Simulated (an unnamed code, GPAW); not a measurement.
## MoS2: second-harmonic generation and kin

How strongly does MoS2 double the frequency of light? The cell is first relaxed with the unnamed code.

Program: GPAW 26.7.0. Level of theory: DFT, PBE, plane-wave PAW (GPAW data sets), scalar-relativistic, independent-particle second-harmonic generation. Results are calculated unless marked as measured.

This is a report of a sequence of runs, with most program output left out.

**1. The starting structure**

The cell holds 3 atoms: 1 Mo and 2 S. Its edges and angles: a = 3.169 Å, b = 3.169 Å, c = 30.061 Å, α = 90.0°, β = 90.0°, γ = 120.0°. It derives from MoS2. One layer cut from layered MoS2. Vacuum lies along c. The height across the vacuum is the one that the program set for its solve, not the one typed.

**2. Relaxation**

The structure was built or cut out here, so it is relaxed before any spectrum is computed.

This step: DFT, PBE, plane-wave PAW, default files, scalar-relativistic, relaxation (unnamed code).

input.yaml reads:

```yaml
crystal:
  lattice:
    - [3.1689999973, 0.0, 0.0]
    - [-1.5844999987, 2.7444345023, 0.0]
    - [0.0, 0.0, 19.130296]
  atoms:
    - { symbol: Mo, position: [0.0, 0.0, 0.5] }
    - { symbol: S, position: [0.6666666667, 0.3333333333, 0.41818485] }
    - { symbol: S, position: [0.6666666667, 0.3333333333, 0.58181515] }
  periodic: [true, true, false]
kpoints:
  mp_grid: { grid: [8, 8, 1] }
scf:
  occupations: { method: fermi_dirac, width: 0.05 }
hamiltonian:
  xc: pbe
output:
  forces: true
  stress: true
relax:
  f_tol: 0.02
  max_steps: 50
  cell: {}
```

Launch:

```
$ dft run input.yaml --threads 1 --pin off --max-ram 4096MiB --backend cpu --events-out ev --progress --plain --runs-dir out
```

Wall time 19 s (1 thread of Arm Neoverse V1, shared host); peak memory 0.4 GiB.

With the open boundary the program solves in a cell lengthened to 30.1 Å along the normal; volumes below are of that cell.

The steps of the relaxation:

```
step  energy less that of the first step (eV)  largest force component (eV/Å)  volume (Å³)
   1                                   0.0000                          0.0521       261.44
   2                                  -0.0020                          0.0493       264.80
   3                                  -0.0023                          0.0263       264.04
   4                                  -0.0023                          0.0002       264.03
  5*                                  -0.0023                          0.0002       264.03
```

Relaxation steps marked * repeat the geometry before them on a plane-wave basis chosen anew for their cell, so energy and pressure can jump there.

Forces are held to the 12 operations that the run works with; a distortion that breaks them can't arise in this run.

```
cell as run  before  after  change
      a (Å)   3.169  3.185  +0.5 %
      b (Å)   3.169  3.185  +0.5 %
```

Final coordinates:

```xyz
3
Lattice="3.1847 0.0000 0.0000 -1.5923 2.7580 0.0000 0.0000 0.0000 30.0606" Properties=species:S:1:pos:R:3
Mo    0.0000    0.0000    9.5651
S     1.5923    0.9193    8.0024
S     1.5923    0.9193   11.1279
```

The relaxation ends with a largest force component of 1.8e-4 eV/Å.

**3. Ground state**

The self-consistent density comes first; it also tells whether there is a gap, which decides the occupations and the need for a Drude term.

This step: DFT, PBE, plane-wave PAW (GPAW data sets), scalar-relativistic, ground state (GPAW 26.7.0).

The cell differs from the one that the last finished run ended in (c 30.061 → 19.130 Å).

gs.py reads:

```python
from ase import Atoms
from ase.dft.bandgap import bandgap
from gpaw import GPAW, PW, FermiDirac

atoms = Atoms(['Mo', 'S', 'S'],
              cell=[[3.184683325612, 0.000000000000, 0.000000000000],
                    [-1.592341662806, 2.758016662989, 0.000000000000],
                    [0.000000000000, 0.000000000000, 19.130296000000]],
              scaled_positions=[[1.000000000000, 0.000000000000, 0.500000000000],
                                [0.666666666667, 0.333333333333, 0.418312306300],
                                [0.666666666667, 0.333333333333, 0.581687693700]],
              pbc=[True, True, False])
atoms.calc = GPAW(mode=PW(500), xc='PBE', kpts={'size': (8, 8, 1), 'gamma': True},
                  occupations=FermiDirac(0.05), maxiter=150, txt='gs.txt')
print('energy (eV)', atoms.get_potential_energy())
print('Fermi level (eV)', atoms.calc.get_fermi_level())
print('valence electrons', atoms.calc.get_number_of_electrons())
print('gap (eV)', bandgap(atoms.calc, output=None)[0])
print('direct gap (eV)', bandgap(atoms.calc, direct=True, output=None)[0])
atoms.calc.write('gs.gpw')
```

Launch:

```
$ OMP_NUM_THREADS=1 python gs.py
```

Numbers from this step:

```
energy                 : -22.11 eV
Fermi energy           : -0.7802 eV
gap on the k-mesh      : 1.815 eV
direct gap on the mesh : 1.962 eV
electrons              : 26
```

There is a gap, 1.82 eV on this mesh (points off the mesh can give less).

**4. Momentum matrix elements**

First the matrix elements, on the mesh without point-group folding.

This step: DFT, PBE, plane-wave PAW (GPAW data sets), scalar-relativistic, bands at fixed density, momentum matrix elements (GPAW 26.7.0).

nlo.py reads:

```python
from ase.dft.bandgap import bandgap
from gpaw import GPAW, FermiDirac
from gpaw.nlopt.matrixel import make_nlodata

calc = GPAW('gs.gpw').fixed_density(kpts={'size': (18, 18, 1), 'gamma': True}, nbands=35, convergence={'bands': 29},
                                    occupations=FermiDirac(0.001), symmetry={'point_group': False, 'time_reversal': True}, txt='nlo.txt')
print('gap (eV)', bandgap(calc, output=None)[0])
print('direct gap (eV)', bandgap(calc, direct=True, output=None)[0])
print('top band over the Fermi level (eV)', min(calc.get_eigenvalues(kpt=k)[28] for k in range(len(calc.get_ibz_k_points()))) - calc.get_fermi_level())
calc.write('nlo.gpw', mode='all')
make_nlodata('nlo.gpw', ni=1, nf=29).write('mml.npz')
```

Launch:

```
$ OMP_NUM_THREADS=1 python nlo.py
```

Numbers from this step:

| Quantity | Value |
| --- | --- |
| direct gap on the mesh | 1.658 eV |

**5. Second-harmonic generation**

χ(2) couples two photons to one and vanishes in a crystal with a centre of inversion.

This step: DFT, PBE, plane-wave PAW (GPAW data sets), scalar-relativistic, independent-particle second-harmonic generation (GPAW 26.7.0).

shg.py reads:

```python
import numpy as np
from gpaw.mpi import world
from gpaw.nlopt.basic import NLOData
from gpaw.nlopt.shg import get_shg

nlodata = NLOData.load('mml.npz', comm=world)
w = np.linspace(0.05, 6, 121)
for pol in ['xxy']:
    x = get_shg(nlodata, freqs=w, eta=0.05, pol=pol, eshift=0, gauge='lg', out_name=f'shg_{pol}.npy')
    np.savetxt(f'shg_{pol}.txt', np.c_[w, x[1].real * 1e12, x[1].imag * 1e12], fmt='%.5g', header='eV, Re and Im chi(2) in pm/V')
```

Launch:

```
$ OMP_NUM_THREADS=1 python shg.py
```

This step gave:

```
largest chi(2) component at low energy : 97.16 nm pm/V
largest chi(2) at a resonance          : 762.4 nm pm/V
```

Table of |χ(2)(−2ω;ω,ω)|, xxy by pump photon energy:

pump photon energy (eV), |χ(2)(−2ω;ω,ω)|, xxy (nm pm/V) and a bar:
```
      0.2        102 ####
      0.4        120 ####
      0.6        168 ######
      0.8        338 ##############
      1.0        253 ##########
      1.2        282 ###########
      1.4        438 ##################
      1.6        289 ############
      1.8        579 ########################
      2.0        498 #####################
      2.2        461 ###################
      2.4        435 ##################
      2.6        583 #########################
      2.8        707 ##############################
      3.0        679 #############################
      3.2        585 #########################
      3.4        166 ######
      3.6        193 ########
      3.8         70 ##
      4.0        110 ####
      4.2        115 ####
      4.4         83 ###
      4.6         46 #
      4.8         36 #
      5.0         77 ###
      5.2         20 
      5.4         78 ###
      5.6        144 #####
      5.8        109 ####
      6.0         65 ##
```

**6. Outcome**

```json
{
 "largest chi(2) component at low energy (second-harmonic generation, xxy)": "97.2 nm pm/V"
}
```

The largest component at low energy is 97.2 nm pm/V; the highest resonance of the components run reaches 762 nm pm/V on the program's fine grid, a height that hangs on mesh and broadening. Heights and fine structure depend on the k-mesh and the broadening typed. These are independent-particle sums without local fields or excitons, and a gap that is too small makes χ(2) too large. The scripts print values over the cell's volume; the tables give them times the cell height, 1.91 nm. Besides steps told in other documents, this task had 1 run with a known fault of program or setting; those not told in a step above aren't shown.

[Machine, clock and banner lines and Python warnings are left out of the logs.]

[Logs are printed without paths, hosts, clocks, repeated set-up lines and the standing remarks that a program may print on its own settings, such as how far it seeks lower states.]

[Hosts, paths, dates, database ids (printed as entryN), source tags and the programs' standing remarks are cut or masked in the printed files.]
